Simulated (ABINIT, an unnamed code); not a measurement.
# RbCl (Fm-3m): the LO frequency by hand

Aim: work out the LO frequency and the static dielectric constant of RbCl (Fm-3m) from one linear-response run, then check them.

Main program and level: ABINIT 10.8.3; DFT LDA, scalar-relativistic, plane waves, PseudoDojo norm-conserving pseudopotentials.

The database entry behind the starting cell differs from later determinations by our own check (about 0.5 % short), so it need not match the best structure at ambient conditions.

## Step 1: The relaxed structure

The structure is cubic, space group Fm-3m (No. 225). The conventional cell has a = 6.378 Å, b = 6.378 Å, c = 6.378 Å, α = 90.00°, β = 90.00°, γ = 90.00°. Rb has 6 Cl at 3.19 Å nearest. Nearest to Cl lie 6 Rb at 3.19 Å. Farther neighbours and most contacts between anions are not listed.

Coordinates:

```xyz
2
Lattice="0.0000 3.1890 3.1890 3.1890 0.0000 3.1890 3.1890 3.1890 0.0000" Properties=species:S:1:pos:R:3 pbc="T T T"
Rb    0.0000    0.0000    0.0000
Cl    3.1890    3.1890    3.1890
```

This is the cell after its relaxation at this level of theory, not the database cell from which that began.

## Step 2: What the response run gave

A linear-response run on the relaxed cell, with the response to an electric field; only its zone-centre results are used. Cutoff 24 Ha, k mesh 4×4×4 with shifts.

Numbers of over 12 decimals in the logs are rounded to 6 here.

Output:

```text
[banners, grids, parts of the stress and lines that vanish by symmetry left out]
- input  file    -> dfpt_gamma.abi
- output file    -> dfpt_gamma.abo
- root for input  files -> dfpt_gammai
[...]
DATASET    1 : space group Fm -3 m (#225); Bravais cF (face-center cubic)
[...]
nfft =       64000          nkpt =         128
[...]
DATASET    2 : space group Fm -3 m (#225); Bravais cF (face-center cubic)
[...]
nfft =       64000          nkpt =         128
[...]
== DATASET  1 ==================================================================
[...]
cutoff_energies: {ecut:  24.0, pawecutdg:  -1.0, }
[...]
- 17.00000   7.00000  180309                  znucl, zion, pspdat
[...]
Perturbation : derivative vs k along direction   1
[...]
-ETOT  1  -12.669013029044     -1.267E+01 1.450E-01 0.000E+00
 ETOT  2  -12.703306854702     -3.429E-02 8.120E-04 0.000E+00
 ETOT  3  -12.703604922002     -2.981E-04 1.366E-05 0.000E+00
 ETOT  4  -12.703608020132     -3.098E-06 1.064E-07 0.000E+00
 ETOT  5  -12.703608054653     -3.452E-08 2.200E-09 0.000E+00
[...]
At SCF step   12   max residual=  9.96E-21 < tolwfr=  1.00E-20 =>converged.
[...]
Perturbation : derivative vs k along direction   2
[...]
-ETOT  1  -12.669013028843     -1.267E+01 1.450E-01 0.000E+00
[...]
At SCF step   12   max residual=  9.96E-21 < tolwfr=  1.00E-20 =>converged.
[...]
Perturbation : derivative vs k along direction   3
[...]
-ETOT  1  -12.669013028643     -1.267E+01 1.450E-01 0.000E+00
[...]
At SCF step   12   max residual=  9.96E-21 < tolwfr=  1.00E-20 =>converged.
[...]
1        1       1.3135408934   -0.0000000000
     1        2       0.6567704467    0.0000000000
     1        3       0.6567704467   -0.0000000000
     2        1       0.6567704467    0.0000000000
     2        2       1.3135408934   -0.0000000000
     2        3       0.6567704467   -0.0000000000
     3        1       0.6567704467   -0.0000000000
     3        2       0.6567704467   -0.0000000000
     3        3       1.3135408934   -0.0000000000
[...]
== DATASET  2 ==================================================================
[...]
cutoff_energies: {ecut:  24.0, pawecutdg:  -1.0, }
[...]
Perturbation : displacement of atom   1   along direction   1
[...]
-ETOT  1   1.832821     -1.383E+03 5.352E+00 7.006E+01
[...]
At SCF step   10       vres2   =  1.66E-13 < tolvrs=  1.00E-10 =>converged.
[...]
Perturbation : displacement of atom   2   along direction   1
[...]
-ETOT  1   2.010788     -8.890E+02 3.369E+00 9.295E+02
[...]
At SCF step   10       vres2   =  1.97E-11 < tolvrs=  1.00E-10 =>converged.
[...]
Perturbation : homogeneous electric field along direction   1
[...]
-ETOT  1  -36.061768566821     -3.606E+01 9.767E-01 1.599E+04
[...]
ETOT 10  -43.114810867495     -7.340E-12 1.085E-13 1.034E-09
 ETOT 11  -43.114810867495     -4.974E-13 6.311E-15 2.838E-11
 At SCF step   11       vres2   =  2.84E-11 < tolvrs=  1.00E-10 =>converged.
[...]
Dielectric tensor, in cartesian coordinates,
[...]
1    4   1    4         2.5182208013        -0.0000000000
   1    4   2    4        -0.0000000000        -0.0000000000
   1    4   3    4        -0.0000000000        -0.0000000000
   2    4   1    4        -0.0000000000        -0.0000000000
   2    4   2    4         2.5182208013        -0.0000000000
   2    4   3    4        -0.0000000000        -0.0000000000
   3    4   1    4        -0.0000000000        -0.0000000000
   3    4   2    4        -0.0000000000        -0.0000000000
   3    4   3    4         2.5182208013        -0.0000000000
  Effective charges, in cartesian coordinates,
[...]
1    1   1    4         1.1584018726         0.0000000000
   2    1   1    4        -0.0000000000         0.0000000000
   3    1   1    4         0.0000000000         0.0000000000
   1    2   1    4        -1.1574495640         0.0000000000
   2    2   1    4        -0.0000000000         0.0000000000
[...]
Effective charges, in cartesian coordinates,
[...]
2    4   1    2         0.0000000000         0.0000000000
   3    4   1    2         0.0000000000         0.0000000000
   1    4   2    2        -0.0000000000         0.0000000000
   2    4   2    2        -1.1574497656         0.0000000000
   3    4   2    2        -0.0000000000         0.0000000000
   1    4   3    2         0.0000000000         0.0000000000
   2    4   3    2         0.0000000000         0.0000000000
   3    4   3    2        -1.1574497656         0.0000000000
  Phonon wavevector (reduced coordinates) :  0.00000  0.00000  0.00000
 Phonon energies in Hartree :
[...]
Phonon frequencies in cm-1    :
-  4.098245E-01  4.098246E-01  4.098249E-01  1.319182E+02  1.319182E+02
-  1.319182E+02
  Phonon at Gamma, with non-analyticity in the
[...]
Phonon energies in Hartree :
[...]
Phonon frequencies in cm-1    :
-  4.098245E-01  4.098246E-01  4.113524E-01  1.319182E+02  1.319182E+02
-  1.830751E+02
  Phonon at Gamma, with non-analyticity in the
[...]
Phonon energies in Hartree :
[...]
Phonon frequencies in cm-1    :
-  4.098245E-01  4.098249E-01  4.113521E-01  1.319182E+02  1.319182E+02
-  1.830751E+02
  Phonon at Gamma, with non-analyticity in the
[...]
Phonon energies in Hartree :
[...]
Phonon frequencies in cm-1    :
-  4.098246E-01  4.098249E-01  4.113519E-01  1.319182E+02  1.319182E+02
-  1.830751E+02
[...]
fcart2     0.0000000000E+00  0.0000000000E+00  0.0000000000E+00
           strten2     0.0000000000E+00  0.0000000000E+00  0.0000000000E+00
================================================================================
```

```csv
quantity,value
cell volume Ω (Å³),64.861
mass of Rb (u),85.468
mass of Cl (u),35.450
"Born charge of Rb, raw (e)",1.158
"Born charge of Cl, raw (e)",-1.157
ε∞,2.518
ω(TO) after the sum rule (cm⁻¹),131.9
```

## Step 3: The calculation

The charges must sum to zero over the cell; taking off their mean, 0.001 e, leaves Z* = 1.158 e on Rb. In the polar mode Rb moves against Cl, so the reduced mass is μ = 85.47 × 35.45 / 120.92 = 25.057 u.

A longitudinal wave builds up a field that adds to the restoring force: ω(LO)² = ω(TO)² + 4π Z*² / (μ Ω ε∞), in Hartree atomic units. With μ = 45676 electron masses and Ω = 437.70 bohr³ the second term is 3.3465e-07 Ha², or 16120 cm⁻² (1 Ha = 219474.6 cm⁻¹).

So ω(LO) = √(17403 + 16120) = 183.1 cm⁻¹, and by the Lyddane-Sachs-Teller relation ε₀ = ε∞ (ω(LO)/ω(TO))² = 4.85.

## Step 4: Check against the program

The analysis program adds the same non-analytic term to the full matrix.

Output:

```text
[banners, grids, parts of the stress and lines that vanish by symmetry left out]
-outvars_anaddb: echo values of input variables ----------------------

 Flags :
[...]
Dielectric Tensor and Effective Charges
[...]
Effective charge tensors after
[...]
Phonon wavevector (reduced coordinates) :  0.00000  0.00000  0.00000
 Phonon energies in Hartree :
[...]
Phonon energies in meV     :
-  0.000000E+00  0.000000E+00  0.000000E+00  1.635560E+01  1.635560E+01
-  1.635560E+01
 Phonon frequencies in cm-1    :
-  0.000000E+00  0.000000E+00  0.000000E+00  1.319168E+02  1.319168E+02
-  1.319168E+02
 Phonon frequencies in Thz     :
-  0.000000E+00  0.000000E+00  0.000000E+00  3.954767E+00  3.954767E+00
-  3.954767E+00
 Phonon energies in Kelvin  :
-  0.000000E+00  0.000000E+00  0.000000E+00  1.897989E+02  1.897989E+02
-  1.897989E+02
[...]
-  1  0.00000000E+00  0.00000000E+00  2.12995298E-03
-     0.00000000E+00  0.00000000E+00  0.00000000E+00
-  2  0.00000000E+00  0.00000000E+00  2.12995239E-03
-     0.00000000E+00  0.00000000E+00  0.00000000E+00
[...]
-  1  0.00000000E+00  2.12995298E-03  0.00000000E+00
-     0.00000000E+00  0.00000000E+00  0.00000000E+00
-  2  0.00000000E+00  2.12995239E-03  0.00000000E+00
-     0.00000000E+00  0.00000000E+00  0.00000000E+00
[...]
-  1  2.12995299E-03  0.00000000E+00  0.00000000E+00
-     0.00000000E+00  0.00000000E+00  0.00000000E+00
-  2  2.12995239E-03  0.00000000E+00  0.00000000E+00
-     0.00000000E+00  0.00000000E+00  0.00000000E+00
[...]
-  1  0.00000000E+00  0.00000000E+00 -1.37180787E-03
-     0.00000000E+00  0.00000000E+00  0.00000000E+00
-  2  0.00000000E+00 -1.36252503E-07  3.30709463E-03
-     0.00000000E+00  0.00000000E+00  0.00000000E+00
[...]
-  1  0.00000000E+00  1.37180787E-03  0.00000000E+00
-     0.00000000E+00  0.00000000E+00  0.00000000E+00
-  2  0.00000000E+00 -3.30709463E-03 -1.36252592E-07
-     0.00000000E+00  0.00000000E+00  0.00000000E+00
[...]
-  1  1.37180788E-03  0.00000000E+00  0.00000000E+00
-     0.00000000E+00  0.00000000E+00  0.00000000E+00
-  2 -3.30709463E-03  0.00000000E+00  0.00000000E+00
-     0.00000000E+00  0.00000000E+00  0.00000000E+00
[...]
-     1         -0.000000     0.000000     0.000000     0.000000
-     2          0.000000     0.000000    -0.000000     0.000000
-     3          0.000000    -0.000000    -0.000000     0.000000
-     4          0.000003     0.000062    -1.513220     1.513220
-     5          0.000019     1.513220     0.000062     1.513220
-     6          1.513220    -0.000019     0.000003     1.513220
[...]
-   1     Real    0.0000E+00  0.0000E+00  0.0000E+00  0.0000E+00  0.0000E+00  0.0000E+00  0.0000E+00
[...]
-  2.270015E+01
 Phonon frequencies in cm-1    :
-  0.000000E+00  0.000000E+00  0.000000E+00  1.319168E+02  1.319168E+02
-  1.830890E+02
 Phonon frequencies in Thz     :
-  0.000000E+00  0.000000E+00  0.000000E+00  3.954767E+00  3.954767E+00
-  5.488872E+00
 Phonon energies in Kelvin  :
-  0.000000E+00  0.000000E+00  0.000000E+00  1.897989E+02  1.897989E+02
-  2.634243E+02
[...]
-  1  0.00000000E+00  0.00000000E+00  2.12995298E-03
-     0.00000000E+00  0.00000000E+00  0.00000000E+00
-  2  0.00000000E+00  0.00000000E+00  2.12995239E-03
-     0.00000000E+00  0.00000000E+00  0.00000000E+00
[...]
Phonon at Gamma, with non-analyticity in the
[...]
Phonon energies in Hartree :
[...]
Phonon energies in meV     :
-  0.000000E+00  0.000000E+00  0.000000E+00  1.635560E+01  1.635560E+01
-  2.270015E+01
 Phonon frequencies in cm-1    :
-  0.000000E+00  0.000000E+00  0.000000E+00  1.319168E+02  1.319168E+02
-  1.830890E+02
 Phonon frequencies in Thz     :
-  0.000000E+00  0.000000E+00  0.000000E+00  3.954767E+00  3.954767E+00
-  5.488872E+00
 Phonon energies in Kelvin  :
-  0.000000E+00  0.000000E+00  0.000000E+00  1.897989E+02  1.897989E+02
-  2.634243E+02
[...]
Phonon at Gamma, with non-analyticity in the
[...]
Phonon energies in Hartree :
[...]
Phonon energies in meV     :
-  0.000000E+00  0.000000E+00  0.000000E+00  1.635560E+01  1.635560E+01
-  2.270015E+01
 Phonon frequencies in cm-1    :
-  0.000000E+00  0.000000E+00  0.000000E+00  1.319168E+02  1.319168E+02
-  1.830890E+02
 Phonon frequencies in Thz     :
-  0.000000E+00  0.000000E+00  0.000000E+00  3.954767E+00  3.954767E+00
-  5.488872E+00
 Phonon energies in Kelvin  :
-  0.000000E+00  0.000000E+00  0.000000E+00  1.897989E+02  1.897989E+02
-  2.634243E+02
[...]
-  1  3.61166099E-07 -2.12995268E-03 -1.02098239E-06
-     0.00000000E+00  0.00000000E+00  0.00000000E+00
-  2  3.61071132E-07 -2.12995219E-03 -1.02107697E-06
-     0.00000000E+00  0.00000000E+00  0.00000000E+00
[...]
-  1  2.12995291E-03  3.60981820E-07  2.68435133E-07
-     0.00000000E+00  0.00000000E+00  0.00000000E+00
-  2  2.12995241E-03  3.61076585E-07  2.68529924E-07
-     0.00000000E+00  0.00000000E+00  0.00000000E+00
[...]
-  1  1.52610363E-04  8.84663591E-04 -1.03727395E-03
-     0.00000000E+00  0.00000000E+00  0.00000000E+00
-  2 -3.67906410E-04 -2.13270842E-03  2.50061483E-03
-     0.00000000E+00  0.00000000E+00  0.00000000E+00
[...]
-  1  1.10963116E-03 -6.86980031E-04 -4.22651128E-04
-     0.00000000E+00  0.00000000E+00  0.00000000E+00
-  2 -2.67505043E-03  1.65614151E-03  1.01890892E-03
-     0.00000000E+00  0.00000000E+00  0.00000000E+00
[...]
Direction                     Dielectric constant
[...]
0.00000   0.00000   1.00000      4.85085281
   1.00000   1.00000   1.00000      4.85085281
-
```

```csv
quantity,by hand,program
ω(LO) (cm⁻¹),183.1,183.1
ε₀,4.85,4.85
```

## Step 5: Outcome

- TO mode: 131.9 cm⁻¹
- LO mode: 183.1 cm⁻¹
- static dielectric constant: 4.851

**Reading.** The LO mode of RbCl (Fm-3m) lies at 183 cm⁻¹, 51 cm⁻¹ above the TO mode; the formula meets the program within 0.1 cm⁻¹, as it must for a cubic crystal with one polar mode. ω(LO)² − ω(TO)² goes with Z*²/ε∞: an error of 5 % in ε∞ would move the LO mode by 2.1 cm⁻¹, and semilocal functionals tend to overestimate ε∞. These are harmonic values at zero temperature, at the volume of this functional, for the structure held cubic; stability elsewhere in the zone is no part of this calculation.

Measured cost of this study's runs, whether or not they are used above (ABINIT, LDA, RbCl, 2 atoms, k-mesh 4×4×4, cutoff 24 Ha), on shared hosts:

| run | hardware | wall time |
| --- | --- | --- |
| single point | 2 MPI ranks of Intel Xeon at 2.70GHz | 12 s |
| zone-centre linear response | 2 MPI ranks of Intel Xeon at 2.70GHz | 4.5 min |
| zone-centre analysis | 1 thread of Intel Xeon at 2.70GHz | 0.85 s |

Each time is that of one step. Some steps read the files of earlier runs, which need not all be listed here.

[Host names and launcher messages were left out of these logs when they were recorded.]

[Logs are printed without paths, hosts, clocks, repeated set-up lines and the standing remarks that a program may print on its own settings, such as how far it seeks lower states.]

[Hosts, paths, dates, database ids (printed as entryN), source tags and the programs' standing remarks are cut or masked in the printed files.]
